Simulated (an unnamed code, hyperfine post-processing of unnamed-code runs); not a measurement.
# A contact shift by hand: 19F in VF4

A spin-polarised calculation (DFT, PBEsol+U, plane-wave PAW, default files (PAW set soft_2), collinear spin, scalar-relativistic; the unnamed code) with all V moments parallel (S = 0.5 each) puts a spin density ρ↑ − ρ↓ of -0.006569 e/Å³, counted along the moments, at one F nucleus (bonded to 1 V at 1.73 Å). Take g = 2, spin-only moments and Θ = 0 K (a pure Curie law); γ/2π of 19F is 40.0776 MHz/T.

**Task.** Find the contact field, the hyperfine constant and the contact shift at 320 K and 290 K, supposing that the crystal is a paramagnet with these local moments at both.

1. A spin density ρ_s carries a moment density μB ρ_s, and the contact field is B_c = (2μ₀/3) μB ρ_s. For 1 e/Å³ that is 7.769 T, so B_c = -0.05103 T.

2. With H = A S·I summed over the ions, A = γB_c/(2πS) = 40.0776 × −0.05103 / 0.5 = -4.09 MHz.

3. In a field B0 the paramagnet reaches only a fraction of saturation, M/M_sat = g μB (S + 1) B0 / [3 k_B (T − Θ)]. At 320 K this is 2.0991e-03 per tesla, or 0.493 % at 2.35 T.

4. The shift is that fraction of B_c over B0, so B0 drops out: δ = -0.05103 × 2.0991e-03 × 10⁶ = -107 ppm at 320 K.

5. At 290 K it scales by (320 − Θ)/(290 − Θ) = 1.103, to -118 ppm.

6. The sign says that the spin at the nucleus is opposite to the V moments. Over this level and the 2 others of the session's ladder with the same moment and an open gap (any hybrids aside), the field runs from -0.0980 to -0.0223 T. Spin flips in this cell gave a rough Θ of -108 K, not relied on, which would scale the first shift by 0.75. The valence electrons alone give -0.730 T; the rest is the cores' response, which is the less certain part. Orbital and pseudocontact parts are not included.

Cost of the run (unnamed code, SCF and fields at the nuclei, PBEsol+U, spin-polarised, VF4, 10 atoms, k-mesh 5×4×5, cutoff 420 eV): 12 s of wall time on 4 threads of Arm Neoverse V2, shared host.

[Hosts, paths, dates, database ids (printed as entryN), source tags and the programs' standing remarks are cut or masked in the printed files.]
